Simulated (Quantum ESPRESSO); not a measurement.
## Angle-resolved view of monolayer T-MgBr2, strain -1 %

How far below the vacuum do the levels of monolayer T-MgBr2, strain -1 % lie, and where along the normal do they sit?

Method: DFT, PBEsol, plane waves, ultrasoft GBRV pseudopotentials, scalar-relativistic, in Quantum ESPRESSO 7.5.

This is a report of a sequence of runs, with most program output left out.

## 1. Starting point

The cell holds 3 atoms: 2 Br and 1 Mg. Its edges and angles: a = 3.772 Å, b = 3.772 Å, c = 18.130 Å, α = 90.0°, β = 90.0°, γ = 120.0°. It derives from MgBr2. How the cell was made: sheets cut from a layered crystal; 1 sheet; biaxial strain (%): -1. Regions: L1, 1 atom (1 Br); L2, 1 atom (1 Mg); L3, 1 atom (1 Br). Vacuum lies along c.

Structure file:

```cif
data_structure
_symmetry_space_group_name_H-M 'P 1'
_symmetry_Int_Tables_number 1
_cell_length_a 3.7719
_cell_length_b 3.7719
_cell_length_c 18.1300
_cell_angle_alpha 90.000
_cell_angle_beta 90.000
_cell_angle_gamma 120.000
_cell_volume 223.38
loop_
_atom_site_label
_atom_site_type_symbol
_atom_site_fract_x
_atom_site_fract_y
_atom_site_fract_z
_atom_site_occupancy
Br1 Br 0.33333 0.66667 0.58632 1
Mg2 Mg 0.00000 0.00000 0.50000 1
Br3 Br 0.66667 0.33333 0.41368 1
```

## 2. Relaxation

Levels and vacuum steps follow bond lengths, so the atoms are relaxed first. A dispersion term is on.

relax.in reads:

```
&control
  calculation = 'relax'
  prefix = 'pes'
  outdir = './tmp'
  pseudo_dir = './pp'
  tprnfor = .true.
  nstep = 45
  forc_conv_thr = 0.00117
/
&system
  ibrav = 0
  nat = 3
  ntyp = 2
  ecutwfc = 40.0
  ecutrho = 200.0
  occupations = 'smearing'
  nbnd = 20
  smearing = 'fd'
  degauss = 0.00147
  vdw_corr = 'dft-d3'
  dftd3_version = 4
/
&electrons
  conv_thr = 1.8e-08
  mixing_beta = 0.3
  electron_maxstep = 120
  mixing_mode = 'local-TF'
/
&ions
/
ATOMIC_SPECIES
Br 79.9040 br_pbesol_v1.4.uspp.F.UPF
Mg 24.3050 mg_pbesol_v1.4.uspp.F.UPF
CELL_PARAMETERS angstrom
 3.771900000 0.000000000 0.000000000
 -1.885950000 3.266561220 0.000000000
 0.000000000 0.000000000 18.130000000
ATOMIC_POSITIONS crystal
Br 0.333333333 0.666666667 0.586321015
Mg 0.000000000 0.000000000 0.500000000
Br 0.666666667 0.333333333 0.413678985
K_POINTS automatic
6 6 1 0 0 0
```

Launch:

```console
$ OMP_NUM_THREADS=1 mpirun -n 4 pw.x -nk 4 -in relax.in > relax.out
```

Run time: 74 s. Hardware: 4 MPI ranks of Arm Neoverse V1, shared host; 4.9 min of CPU time.

The steps of the relaxation:

```tsv
step	energy less that of the first step (eV)	largest force (eV/Å)
1	0.0000	0.3011
2	-0.0035	0.2679
3	-0.0069	0.2279
4	-0.0110	0.1678
5	-0.0147	0.0756
6	-0.0156	0.0017
```

The atoms that moved most (Å):

```tsv
atom	dx	dy	dz	length
Br1	0.000	0.000	-0.051	0.051
Br3	0.000	0.000	0.051	0.051
```

Final coordinates:

```xyz
3
Lattice="3.7719 0.0000 0.0000 -1.8860 3.2666 0.0000 0.0000 0.0000 18.1300" Properties=species:S:1:pos:R:3
Br    0.0000    2.1777   10.5788
Mg    0.0000    0.0000    9.0650
Br    1.8860    1.0889    7.5512
```

Numbers from this step:

* free energy: -2809.6499 eV
* Fermi energy: -1.049 eV
* gap on the k-mesh: 4.871 eV

The relaxation ends 5.2 meV an atom lower, with a largest force of 0.0017 eV/Å.

## 3. Self-consistent run

The self-consistent run comes first.

scf.in reads:

```
&control
  calculation = 'scf'
  prefix = 'pes'
  outdir = './tmp'
  pseudo_dir = './pp'
  tprnfor = .true.
/
&system
  ibrav = 0
  nat = 3
  ntyp = 2
  ecutwfc = 40.0
  ecutrho = 200.0
  occupations = 'smearing'
  nbnd = 20
  smearing = 'fd'
  degauss = 0.00147
/
&electrons
  conv_thr = 1.8e-08
  mixing_beta = 0.3
  electron_maxstep = 120
  mixing_mode = 'local-TF'
/
ATOMIC_SPECIES
Br 79.9040 br_pbesol_v1.4.uspp.F.UPF
Mg 24.3050 mg_pbesol_v1.4.uspp.F.UPF
CELL_PARAMETERS angstrom
 3.771900000 0.000000000 0.000000000
 -1.885950000 3.266559700 0.000000000
 0.000000000 0.000000000 18.129999440
ATOMIC_POSITIONS crystal
Br 0.333333330 0.666666670 0.583499530
Mg 0.000000000 0.000000000 0.500000000
Br 0.666666670 0.333333330 0.416500470
K_POINTS automatic
12 12 1 0 0 0
```

Launch:

```console
$ OMP_NUM_THREADS=1 mpirun -n 4 pw.x -nk 4 -in scf.in > scf.out
```

Elapsed: 29 s, on 4 MPI ranks.

This step gave:

```yaml
free_energy: -2809.1970 eV
fermi_energy: -0.8652 eV
```

## 4. Planar potential and vacuum level

pp.x writes the bare plus Hartree potential and average.x takes its planar mean, whose flat part in the vacuum is the vacuum level.

pp.in reads:

```
&inputpp
  prefix = 'pes'
  outdir = './tmp'
  filplot = 'v.dat'
  plot_num = 11
/
```

average.in reads:

```
1
v.dat
1.0
400
3
3.779
```

Launch:

```console
$ OMP_NUM_THREADS=1 pp.x -in pp.in > pp.out
$ OMP_NUM_THREADS=1 average.x < average.in > average.out
```

It took 2.1 s on 1 MPI rank.

This step gave:

```yaml
ionisation_potential_upper_face: 7.275 eV
upper_vacuum_level_less_the_lowest_empty_level_kohn_sham_affinity: 2.404 eV
ionisation_potential_lower_face: 7.275 eV
```

From the valence-band maximum. The planar mean, electrostatic potential by z:

z (Å), planar mean, electrostatic potential (eV) and a bar from the least value:
```
        0       7.28 ##############################
        1       7.27 ##############################
        2       7.27 ##############################
        3       7.28 ##############################
        4       7.27 ##############################
        5       7.26 ##############################
        6       6.96 #############################
        7       1.35 ###############
        8       0.15 #############
        9      -4.94 
       10      -1.39 #########
       11       2.57 ##################
       12       6.80 #############################
       13       7.26 ##############################
       14       7.27 ##############################
       15       7.27 ##############################
       16       7.28 ##############################
       17       7.28 ##############################
       18       7.27 ##############################
```

## 5. Bands by layer

The bands are solved at chosen points on the fixed potential, and their plane-wave coefficients give each state's share by layer.

bands.in reads:

```
&control
  calculation = 'bands'
  prefix = 'pes'
  outdir = './tmp'
  pseudo_dir = './pp'
  verbosity = 'high'
/
&system
  ibrav = 0
  nat = 3
  ntyp = 2
  ecutwfc = 40.0
  ecutrho = 200.0
  occupations = 'smearing'
  nbnd = 20
  smearing = 'fd'
  degauss = 0.00147
/
&electrons
  conv_thr = 1.8e-08
  mixing_beta = 0.3
  electron_maxstep = 120
  mixing_mode = 'local-TF'
  diago_full_acc = .true.
/
ATOMIC_SPECIES
Br 79.9040 br_pbesol_v1.4.uspp.F.UPF
Mg 24.3050 mg_pbesol_v1.4.uspp.F.UPF
CELL_PARAMETERS angstrom
 3.771900000 0.000000000 0.000000000
 -1.885950000 3.266559700 0.000000000
 0.000000000 0.000000000 18.129999440
ATOMIC_POSITIONS crystal
Br 0.333333330 0.666666670 0.583499530
Mg 0.000000000 0.000000000 0.500000000
Br 0.666666670 0.333333330 0.416500470
K_POINTS crystal
48
 0.33333333 0.33333333 0.00000000 1
 0.31666667 0.31666667 0.00000000 1
 0.30000000 0.30000000 0.00000000 1
 0.28333333 0.28333333 0.00000000 1
 0.26666667 0.26666667 0.00000000 1
 0.25000000 0.25000000 0.00000000 1
 ! [... 40 more points ...]
 0.36666667 0.26666667 0.00000000 1
 0.35000000 0.30000000 0.00000000 1
```

Launch:

```console
$ OMP_NUM_THREADS=1 mpirun -n 4 pw.x -nk 4 -in bands.in > bands.out
```

The job ended after 54 s (4 MPI ranks; 3.6 min of CPU time).

A(k,E), total over k along the path and E. Zero: valence-band maximum.

Ten even steps from '_' (0.0 eV⁻¹) to '@' (5.6 eV⁻¹), each cell a mean:
```
====------::..====::::::::::::------==::____________--++====
________..--==**##**++++==++++++++::....::::--::::==::______
::::::::::::::..__::::______..--::::--::--------::______..::
______________..::__..::::::..__::::::::..________..::::____
__________________..::______..::__________::::--::..________
______________________::::::________________________________
____________________________________________________________
____________________________________________________________
____________________________________________________________
____________________________________________________________
____________________________________________________________
____________________________________________________________
____________________________________________________________
__________________..::==++==::::..__________________________
..::::::----++##%%%%@@%%%%%%%%%%****++++++==++====--::::::..
--------++++--..--==--..__..::--------------======::----==--
..::--::..::::--::______________::::::::::--::::::==++--::..
--------::--::..__________________..::..______________::::--
**==::::--::----::..::......::..::--::::--::::..::::::----**
....::::..__________..........________..::--::----::::::::..
____________________________________________________________
____________________________________________________________
```
Columns: k along the path (Å⁻¹) from 0 to 2.63; rows upwards: E (eV) from -4.76 to 8.03.

A(k,E), top over k along the path and E. Zero: valence-band maximum.

Values in eV⁻¹, 12 rows by 16 columns, each cell a mean:
```
0.35 0.32 0.52 0.65 0.82 0.55 0.46 0.52 0.60 0.47 0.31 0.24 0.20 0.33 0.40 0.35
0.22 0.22 0.20 0.22 0.26 0.35 0.31 0.33 0.34 0.46 0.38 0.30 0.29 0.16 0.22 0.20
0.01 0.01 0.01 0.01 0.10 0.24 0.21 0.23 0.23 0.04 0.09 0.20 0.21 0.17 0.02 0.01
0.00 0.00 0.00 0.00 0.00 0.01 0.08 0.03 0.01 0.00 0.00 0.01 0.01 0.00 0.00 0.00
0.00 0.00 0.00 0.00 0.00 0.00 0.01 0.01 0.00 0.00 0.00 0.00 0.00 0.00 0.00 0.00
0.00 0.00 0.00 0.00 0.00 0.01 0.01 0.01 0.00 0.00 0.00 0.00 0.00 0.00 0.00 0.00
0.01 0.01 0.01 0.01 0.01 0.02 0.02 0.02 0.01 0.01 0.01 0.01 0.01 0.01 0.01 0.01
0.03 0.08 0.25 0.29 0.67 1.01 1.20 1.10 0.72 0.49 0.39 0.33 0.28 0.08 0.04 0.03
0.53 0.67 0.66 0.74 0.70 0.52 0.28 0.35 0.72 0.69 0.69 0.79 0.86 0.94 0.71 0.56
0.79 0.58 0.52 0.43 0.12 0.02 0.02 0.02 0.05 0.28 0.29 0.08 0.04 0.09 0.47 0.75
0.31 0.36 0.26 0.24 0.23 0.23 0.22 0.24 0.21 0.25 0.27 0.49 0.50 0.50 0.45 0.32
0.01 0.01 0.01 0.01 0.01 0.01 0.01 0.01 0.01 0.01 0.01 0.01 0.02 0.02 0.01 0.01
```
Columns: k along the path (Å⁻¹) from 0 to 2.63; rows upwards: E (eV) from -4.76 to 8.03.

A(k,E), middle over k along the path and E. Zero: valence-band maximum.

Ten even steps from '_' (0.00 eV⁻¹) to '@' (0.86 eV⁻¹), each cell a mean:
```
@@%%****++--..----::..______....::..::::__________..==@@@@@@
______..::======--::..______....::......==--==--==++--______
++++++++++====::__..__________....::------------::____..--++
....__________..::____......____::------::________::++==::..
__________________..::______..::________..==--====::________
______________________..::..________________________________
____________________________________________________________
____________________________________________________________
____________________________________________________________
____________________________________________________________
____________________________________________________________
____________________________________________________________
____________________________________________________________
______________________......________________________________
..............::::::------------::::..::::..................
::::..........__..::..______..............::::----......::::
________..::..::..______________....__....::....::----..____
..::----..::..______________________....______________::::..
++--::::::::======----::::::----====--::::::......::::::--++
....::::..________....::::::::..______..::::::::::::::::....
____________________________________________________________
____________________________________________________________
```
Columns: k along the path (Å⁻¹) from 0 to 2.63; rows upwards: E (eV) from -4.76 to 8.03.

Peaks of A(k,E) at the labelled points: for each region the eleven nearest the zero at most, each over 6 % of that point's highest, and the highest may be left out; weight and spread sum the levels within three half widths or 0.3 eV, so near peaks share levels. Peaks of the spectral function, the first 40 of 69 rows:

```tsv
point	weight on	E (eV)	A (1/eV)	weight near the peak	rms spread of levels (eV)
K	total	-3.04	6.474	1	0
K	total	-2.52	12.53	2	0
K	total	-1.92	6.301	1	0
K	total	-0.76	12.55	2	0
K	total	6.4	6.155	1	0
K	total	8	12.27	2	0
K	top	-3.04	1.79	0.276	0
K	top	-2.52	3.56	0.568	0
K	top	-1.92	2.219	0.354	0
K	top	-0.76	3.85	0.614	0
K	top	6.4	1.402	0.228	0
K	top	8	2.922	0.476	0
K	middle	-3.04	0.753	0.116	0
K	middle	-2.52	1.724	0.276	0
K	middle	-0.76	1.242	0.198	0
K	middle	6.4	2.065	0.336	0
K	middle	8	3.803	0.62	0
Γ	total	-3.08	6.356	1	0
Γ	total	-0.64	6.678	1	0
Γ	total	-0.32	12.99	2	0
Γ	total	0	13.04	2	0
Γ	total	4.88	6.261	1	0
Γ	total	5.98	6.408	1	0
Γ	total	7	7.918	2	0.046
Γ	total	7.08	7.922	2	0.046
Γ	total	8.04	6.405	1	0
Γ	top	-3.08	1.587	0.25	0
Γ	top	-0.64	1.94	0.288	0
Γ	top	-0.32	4.283	0.659	0
Γ	top	0	4.562	0.701	0
Γ	top	4.88	1.725	0.275	0
Γ	top	5.98	1.895	0.296	0
Γ	top	7.08	2.333	0.494	0.043
Γ	top	8.04	1.411	0.22	0
Γ	middle	-3.08	1.69	0.266	0
Γ	middle	-0.64	0.578	0.089	0
Γ	middle	-0.32	0.762	0.118	0
Γ	middle	0	0.441	0.066	0
Γ	middle	4.88	0.821	0.131	0
Γ	middle	5.98	0.508	0.079	0
```

States with weight above 0.08 nearest the zero at K of the zone, within the window kept, -3.5 to 8.1 eV (levels that the program groups as degenerate share a row):

```tsv
E (eV)	weight, total	weight, top	weight, middle
-3.04	1.00	0.28	0.12
-2.53	2.00	0.57	0.28
-1.91	1.00	0.35	0.02
-0.77	2.00	0.61	0.20
6.41	1.00	0.23	0.34
7.99	2.00	0.48	0.62
```

States with weight above 0.08 nearest the zero at Γ of the zone, within the window kept, -3.5 to 8.1 eV (levels that the program groups as degenerate share a row):

```tsv
E (eV)	weight, total	weight, top	weight, middle
-3.08	1.00	0.25	0.27
-0.65	1.00	0.29	0.09
-0.33	2.00	0.66	0.12
0.00	2.00	0.70	0.07
4.87	1.00	0.28	0.13
5.98	1.00	0.30	0.08
7.00	1.00	0.16	0.01
7.09	1.00	0.33	0.03
8.04	1.00	0.22	0.02
```

States with weight above 0.08 nearest the zero at M of the zone, within the window kept, -3.5 to 8.1 eV (levels that the program groups as degenerate share a row):

```tsv
E (eV)	weight, total	weight, top	weight, middle
-3.54	1.00	0.28	0.13
-2.98	1.00	0.30	0.11
-1.35	1.00	0.30	0.14
-1.14	1.00	0.31	0.08
-0.72	1.00	0.29	0.12
-0.48	1.00	0.36	0.02
5.45	1.00	0.22	0.24
6.68	1.00	0.27	0.16
7.11	1.00	0.26	0.23
```

## 6. Outcome

| Property | Result |
| --- | --- |
| ionisation potential | 7.27 eV |
| electron affinity (Kohn–Sham) | 2.40 eV |

The valence top of monolayer T-MgBr2, strain -1 % lies 7.27 eV below the vacuum and the lowest empty level 2.40 eV. The gap on the path is direct at Γ. The strain counts from the parent's lattice, not from this functional's own. The affinity uses the Kohn–Sham gap, which is too small, so the true affinity is lower and the true ionisation potential usually higher.

[Logs are printed without paths, hosts, clocks, repeated set-up lines and the standing remarks that a program may print on its own settings, such as how far it seeks lower states.]

[Hosts, paths, dates, database ids (printed as entryN), source tags and the programs' standing remarks are cut or masked in the printed files.]

[Maps of the electrostatic potential energy from the unnamed code leave out the sawtooth potential of an applied field or a dipole correction, so their vacuum need not be flat; work functions include it.]
